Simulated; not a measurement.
# The substitutional impurity B_Li in LiF (Fm-3m) at charge +1, part 2 of 2

One charge state (+1) of a substitutional impurity in LiF (Fm-3m), run in a cell of 54 host atoms with 1 Li taken out and 1 B put in.

Plane-wave PAW DFT, PBEsol; relaxation and single points of a defect supercell at fixed charge in a uniform background.

So far. Step 2 (Relaxing the atoms, PBEsol): Among the atoms that came to bonding distance: F28–B51 1.45 Å (from 2.00); F34–B51 1.45 Å (from 2.00); F46–B51 1.45 Å (from 2.00).

## 3. Single point on the relaxed structure

Level of this step: plane-wave PAW DFT, PBEsol; single point of a charged defect supercell on the structure relaxed with PBEsol; PAW set soft_1.

The relaxed structure is kept and the sampling changed to a 2×2×2 shifted mesh. This run also reports how far each state near the gap is spread, and the spin density at the nuclei.

The sampling is now a 2×2×2 shifted mesh.

File qp1_M1.point/input.yaml:

```yaml
crystal:
  checkpoint: "../qp1_M1.relax.run"
  host: checkpoint
total_charge: 1
basis:
  ecutwfc: 420
  xc_grid: 2
hamiltonian:
  xc: pbesol
  pseudopotentials: { kind: paw, paw: { folder: soft_1 }, xc_functional: pbe }
kpoints:
  mp_grid: { grid: [2, 2, 2], shift: [0.5, 0.5, 0.5] }
magnetization:
  spin_polarized: true
  initial_magnetization: 1
  spin_locking: { lock_magnetization: hard }
scf:
  occupations: { method: fermi_dirac, width: 0.01 }
  max_iter: 60
output:
  forces: true
  eigenvalues: true
  charged_corrections:
    epsilon: 2.09
    static_epsilon: 9.46
    defect_position: [0.666667, 0.666667, 0.333333]
  eigenstates: { localisation: true }
  populations: true
  efg: {}
  band_densities: [{ bands: [v1, v1] }, { bands: [c1, c1] }]
  write_density: true
  write_potential: true
  volumetric_format: npy
checkpoint:
  read: "../qp1_M1.relax.run"
  write: "../qp1_M1.point.run"
  compress: false
  write_wavefunctions: false
  write_every: 100000
```

On the command line:

```
> dft run input.yaml --threads 4 --pin off --max-ram 7536MiB --backend cpu --events-out ev --progress --plain --runs-dir out
```

Numbers of over 12 decimals in the logs are rounded to 6 here.

The log of the run:

```text
[...]
crystal.checkpoint: the structure is that of <dir>, a `relax` run, at its step 9: its result, under pbesol at a charge of 1 e; 54 atoms read, 0 with a starting moment; crystal.structure_sha256 for this input is
[...]
Crystal: 54 atoms, lattice volume = 434.138 Å³
Basis set: ecut = 420 eV, 8441 PW (Γ), exchange–correlation on 120×120×120 points (8 copies of the dense FFT grid, shifted against one another)
Bands: 189, of which v1, the nominal top of the filled ones, is band 135 counted from 1 (134 counted from 0)
Symmetry: 1 space group operations
[...]
k-points: 4 of 8 (time reversal used)
[...]
Stability of the state it starts from, as read at its close in the collinear treatment: not read negative (Ritz values of 1 − χ₀K, real part plus size of imaginary part, from 1.1 to 1.2, by its mixing steps under no symmetry); [...]
Starting moments: Σ|m| = 1 μB on 54 of 54 sites; this step starts from the density that it was given
[...]
iter 1 solved again at ethr=7.53e-7 eV; its pass at ethr=3.10e-3 eV (dr2=2.03e-3 eV) is discarded
[...]
SCF iter   6: F=-27126.079929 eV  HF=-27126.079929 eV  |F-HF|=1.31e-10  |Δ(HF+E_count)|=   6.03e-8  Δρ=1.24e-6 (↑1.24e-6 ↓1.16e-6)  dr2=1.68e-8  dr2_m=3.31e-10  M=1.000 μB ∫|m|=1.024 μB  ethr=3.72e-11  ⟨swp⟩=5.0  Hψ=6977  notcnv=0
SCF 1 converged in 6 iterations: F = -27126.079929 eV  dr2 = 1.68e-8
[...]
SCF converged after 6 iterations
[...]
Magnetization: 1.0000 μB (135.0000 up, 134.0000 down)
Absolute magnetization: 1.0241 μB (∫|ρ↑−ρ↓|, with the PAW one-centre terms)
[...]
Per-site moments (μB) at R_I (Å): [(0.000870166, 0.764851), (0.000330028, 0.781873), (2.7670854110299404e-5, 0.824483), [... 51 left out ...]
Free energy (F): -27126.079929 eV
[...]
Internal energy: -27126.079929 eV  (E = F + TS)
E sigma→0 (E₀):  -27126.079929 eV
Fermi energy:    7.176965 (↑ 8.101798, ↓ 4.778670) eV
[...]
--- Forces (eV/Å), atoms counted from 1 ---
  atom   1  Li     0.00092231     0.00156947    -0.00157238
  atom   2  F     -0.00390840    -0.00414984     0.00202954
  [... 10 atoms left out ...]
  atom  13  Li     0.00226609     0.00156650    -0.00193441
  [... 14 atoms left out ...]
  atom  28  F     -0.00819203    -0.01285794    -0.05012915
  [... 3 atoms left out ...]
  atom  32  F      0.00200755     0.00112889     0.00585389
  [... 1 atom left out ...]
  atom  34  F      0.05010413    -0.00076328     0.00860602
  [... 2 atoms left out ...]
  atom  37  Li     0.00173943     0.00252850    -0.00229504
  [... 6 atoms left out ...]
  atom  44  F     -0.00163224     0.00072930     0.00587198
  [... 1 atom left out ...]
  atom  46  F      0.00093591     0.05113875     0.00791876
  [... 2 atoms left out ...]
  atom  49  Li    -0.00366513    -0.00340908    -0.00329983
  atom  50  F     -0.00472187    -0.00551584    -0.00172378
  atom  51  B     -0.03561738    -0.02972992     0.03151952
  [... 3 atoms left out ...]
  max |Σ_I F_I| component: 1.36e-5 eV/Å
--- PAW observables at the nuclei: V_zz in 10²¹ V/m², potentials from the cell's mean, atoms counted from 1 ---
  [... 24 lines on atoms farther from the defect left out ...]
  atom  13  Li V_zz =    +0.044795   η = 0.8543   by run symmetry: allowed
            electrostatic potential = -166.922098 V   contact ρ = 92.978415 e/Å³   contact ρ_s (e/Å³): all electrons +0.003099, valence +0.003048
  [... 28 lines on atoms farther from the defect left out ...]
  atom  28  F  V_zz =   +12.988620   η = 0.0258   by run symmetry: allowed
[...]
atom  32  F  V_zz =    -1.601681   η = 0.0993   by run symmetry: allowed
[...]
atom  34  F  V_zz =   +12.989641   η = 0.0270   by run symmetry: allowed
[...]
atom  37  Li V_zz =    +0.044958   η = 0.8505   by run symmetry: allowed
[...]
atom  44  F  V_zz =    -1.597225   η = 0.0967   by run symmetry: allowed
[...]
atom  46  F  V_zz =   +12.993211   η = 0.0263   by run symmetry: allowed
[...]
atom  49  Li V_zz =    +0.045543   η = 0.8682   by run symmetry: allowed
[...]
atom  50  F  V_zz =    -1.599949   η = 0.0962   by run symmetry: allowed
[...]
atom  51  B  V_zz =    -2.174892   η = 0.0016   by run symmetry: allowed
[...]
--- Charged-cell corrections in eV (Makov–Payne, q = +1.000 e, ε = 2.090 of the electrons, 9.460 with the ions) ---
[...]
E_corr1          = +1.314032  (monopole, q²α_M/2εL)
  F Makov-Payne    = n/a  (the rows are of the electrons' constant alone; dft place-levels tells what screens the charge)
[...]
--- Band table (eV; the first three rows and the last of 8) ---
[...]
[... further k-points left out ...]
--- Löwdin populations: 54 sites ---
  site symbol       q [e]    m [muB]
     0     Li      2.2178     0.0008
     1      F      7.7210     0.0005
  [... 10 atoms left out ...]
    12     Li      2.2182     0.0043
  [... 14 atoms left out ...]
    27      F      7.3596     0.0204
  [... 3 atoms left out ...]
    31      F      7.7043     0.0252
  [... 1 atom left out ...]
    33      F      7.3594     0.0204
  [... 2 atoms left out ...]
    36     Li      2.2182     0.0043
  [... 6 atoms left out ...]
    43      F      7.7043     0.0251
  [... 1 atom left out ...]
    45      F      7.3594     0.0204
  [... 2 atoms left out ...]
    48     Li      2.2182     0.0044
    49      F      7.7043     0.0250
    50      B      2.5519     0.7786
  [... 3 atoms left out ...]
  spilling = 0.005821 (of n_electrons = 269.000000)
--- Band densities, each state counted as filled ---
  window                                       electrons  max residual (eV)  cut levels
  bands: [v1, v1]                    1.000000 + 1.000000             7.3e-5           0
  bands: [c1, c1]                    1.000000 + 1.000000             4.0e-5           0
```

Run time: 51 s. Hardware: 4 threads of Arm Neoverse V2, shared host; peak memory 1.9 GiB; 3.2 min of CPU time.

Under PBEsol at a 2×2×2 shifted mesh the largest force component on this structure is 0.05 eV/Å.

States next to the filling edge at the first k-point, on the run's own zero (eigenstates.tsv). The participation number counts the atoms that a state is spread over, of 54; bands count from 0.

```csv
spin,band,energy (eV),occupation,participation,largest share on,share
down,128,1.014,1.00,18.3,F32,0.09
down,129,1.015,1.00,17.7,F26,0.11
down,130,1.042,1.00,13.3,F50,0.17
down,131,1.081,1.00,16.4,F50,0.14
down,132,1.140,1.00,11.9,F50,0.20
down,133,1.226,1.00,7.8,F32,0.22
down,134,8.325,0.00,3.9,B51,0.49
down,135,10.355,0.00,34.2,B51,0.09
down,136,11.146,0.00,34.1,B51,0.07
down,137,11.380,0.00,26.3,B51,0.08
down,138,11.594,0.00,41.5,F28,0.05
up,129,1.008,1.00,15.7,F26,0.14
up,130,1.028,1.00,16.4,F50,0.14
up,131,1.045,1.00,16.7,F50,0.15
up,132,1.115,1.00,17.0,F54,0.10
up,133,1.187,1.00,9.8,F32,0.18
up,134,5.980,1.00,2.7,B51,0.59
up,135,10.175,0.00,37.8,B51,0.05
up,136,10.956,0.00,25.5,B51,0.11
up,137,11.152,0.00,19.3,B51,0.15
up,138,11.551,0.00,42.0,F28,0.05
up,139,11.702,0.00,48.3,F26,0.04
```

Under PBEsol at the first k-point of a 2×2×2 shifted mesh, the highest filled state is spin up, spread over 3 of 54 atoms, and the lowest empty one, 2.34 eV above it, is spin down, spread over 4 of 54 atoms.

Löwdin populations of the atoms near the centre, and their excess over far atoms of the same element, which can also hold differences between inequivalent host sites (the log counts sites from 0):

```csv
atom,distance from the centre (Å),electrons,excess
B51,0.53,2.552,-
F46,1.73,7.359,-0.359
F28,1.73,7.360,-0.358
F34,1.74,7.359,-0.359
F44,2.19,7.704,-0.014
F50,2.19,7.704,-0.014
F32,2.19,7.704,-0.014
Li49,2.69,2.218,0.002
```

The largest moments in the atoms' spheres: B51 0.22, F32 0.03, F44 0.03, F50 0.03, F34 0.03, F28 0.03 μB.

Contact couplings A = (2/3) μ0 ge μB gN μN ρs / (2S h), for each element's most abundant magnetic isotope:

```csv
atom,isotope,distance from the centre (Å),contact spin density (e/Å³),A (MHz)
B51,11B,0.53,4.31,916.5
F34,19F,1.74,0.714,445.4
F28,19F,1.73,0.714,445.2
F46,19F,1.73,0.713,444.2
F32,19F,2.19,0.575,358.7
F44,19F,2.19,0.574,357.6
F50,19F,2.19,0.571,356.2
F30,19F,3.49,0.0333,20.8
F16,19F,3.44,0.0105,6.5
F40,19F,3.44,0.0105,6.5
```

Spin density in the ac plane at fractional y = 0.667, through the centre, with atoms of Li and B within 0.45 Å of it.

Ten even steps from '_' (0.00 e/Å³) to '@' (0.64 e/Å³), each cell a mean:
```
________________________________________________
________________________________________________
________________________________________________
________________________________________________
________________________________________________
________________________________________________
________________________________________________
________________________________________________
________________________________________________
________________________________________________
________________________________________________
________________________________________________
________________________________________________
________________________________________________
__________________________..--++==::____________
__________________________..==@@@@++..__________
____________________________::++##++::__________
______________________________..----::__________
__________________________________....__________
________________________________________________
________________________________________________
________________________________________________
________________________________________________
________________________________________________
```
Columns run along a (8.5 Å), rows up along c (8.5 Å). Atoms in or near the plane, at fractional coordinates: Li at (0.98, 0.02), Li at (0.01, 0.32), Li at (0.00, 0.67), Li at (0.33, 0.00), Li at (0.33, 0.32), Li at (0.30, 0.69), Li at (0.67, 0.02), B at (0.64, 0.41), Li at (0.67, 0.69).

Electrostatic potential energy in the ac plane at fractional y = 0.667, through the centre, with atoms of Li and B within 0.45 Å of it. With pseudopotentials it is smooth inside the atoms' cores, unlike the true potential.

Ten even steps from '0' (-31 eV) to '9' (9 eV), each cell a mean:
```
248999731279998523699974
678999985579999876899998
999999998889999999999999
999999999999999999999999
999998889999998889999999
899996447999985358999876
379996103799985114899852
038998301589997202799851
026999743589998633699973
557999987789999887899998
988999999999888899999999
999999999998876789999999
999999999998741268999999
899999888999840027899987
479998535899861004899863
037998510489986215899961
016999720279999877999984
446899974479999999999997
888999998889999999999999
999999999999999999999999
999999999999998899999988
799998768999986568999855
379998523799985126999731
048998500389996102799840
```
Columns run along a (8.5 Å; values clipped at the 3rd and 97th percentile), rows up along c (8.5 Å). Atoms in or near the plane, at fractional coordinates: Li at (0.98, 0.02), Li at (0.01, 0.32), Li at (0.00, 0.67), Li at (0.33, 0.00), Li at (0.33, 0.32), Li at (0.30, 0.69), Li at (0.67, 0.02), B at (0.64, 0.41), Li at (0.67, 0.69).

Valence density in the ac plane at fractional y = 0.667, through the centre, with atoms of Li and B within 0.45 Å of it. It is the smooth field of the valence electrons, not physical close to the nuclei.

Ten steps, logarithmic in the rise over the least value, from '0' (0.1 e/Å³) to '9' (7.3 e/Å³), each cell a mean:
```
850000169720000477200016
210000014410000022001101
000001100000110000001110
000001100010011000000110
001100100111001000110000
001112552011003651110012
620113897100004996110047
961001698300002897200049
972000266301110366200016
441011000001222101001101
000011100012343210001110
000001100112344322100110
011100000023344433210000
001110000012344443320000
520100464001234443210026
971000599500123454210038
983000279710012343210016
563011036510000122210001
010011100100000001100000
011001100010000000000000
011100000111000000000000
201100121011102430000034
720000477200004884000169
950000599600003897100069
```
Columns run along a (8.5 Å), rows up along c (8.5 Å). Atoms in or near the plane, at fractional coordinates: Li at (0.98, 0.02), Li at (0.01, 0.32), Li at (0.00, 0.67), Li at (0.33, 0.00), Li at (0.33, 0.32), Li at (0.30, 0.69), Li at (0.67, 0.02), B at (0.64, 0.41), Li at (0.67, 0.69).

From the caveats of place-levels on the PBEsol run of this state at a 2×2×2 shifted mesh, each cut to its opening words:

- charge +1 (1 μB): its alignment with the host at atomic sites is doubtful: the cell is too small to show whether the defect's potential has decayed: take a larger one

## 4. Summary of results

- charge: +1
- total moment: 1.00 μB, locked in the input
- energy gained in the first finished relaxation of this state as set up: 2.98 eV, from the randomly displaced start
- largest displacement from the ideal sites: 0.53 Å
- neighbours of B51: F 1.45, F 1.45, F 1.45, F 2.53, F 2.53, F 2.53 Å
- correction by place-levels, image charge and alignment (PBEsol): 0.36 eV
- move of B51 off its site: 0.53 Å
- highest filled state at the first k-point: spin up, spread over 3 of 54 atoms
- lowest empty state at the first k-point: 2.34 eV above it, spin down, spread over 4 of 54 atoms
- largest contact hyperfine coupling: 916 MHz (11B, B51)

At charge +1 the cell relaxes by 2.98 eV from its start (a figure that depends in part on that start) in its first finished relaxation; after the last one (PBEsol) atoms stand up to 0.53 Å from the ideal sites; at the first k-point the highest filled state is spread over 3 of 54 atoms and the lowest empty one lies 2.34 eV above it. place-levels (PBEsol) holds charge +1 at 1 μB, and puts (+2/+1) at 5.67 eV and (+1/0) at 5.86 eV above the valence top, with a gap of 9.06 eV. The energy fell by 2.976 eV from the randomly displaced start; against the sites as typed, B51 ends farthest off, by 0.53 Å, once the mean shift is taken out. Against a neutral run at the same places, place-levels reads the difference in charge as narrow (1.14 Å where it is widest against the cell, wide from 1.20 Å); the carrier so read can be that of either run. Keep in mind: the images are only 8.5 Å apart; PBEsol makes the gap too small and tends to spread out bound carriers.

[Logs are printed without paths, hosts, clocks, repeated set-up lines and the standing remarks that a program may print on its own settings, such as how far it seeks lower states.]

[Hosts, paths, dates, database ids (printed as entryN), source tags and the programs' standing remarks are cut or masked in the printed files.]

[A defect's name tells the site on which it was built; relaxed atoms can leave that site.]

[For some hosts the program warned that the k-mesh of the response run may be too coarse for force constants and the static dielectric constant; such warnings are not shown here.]
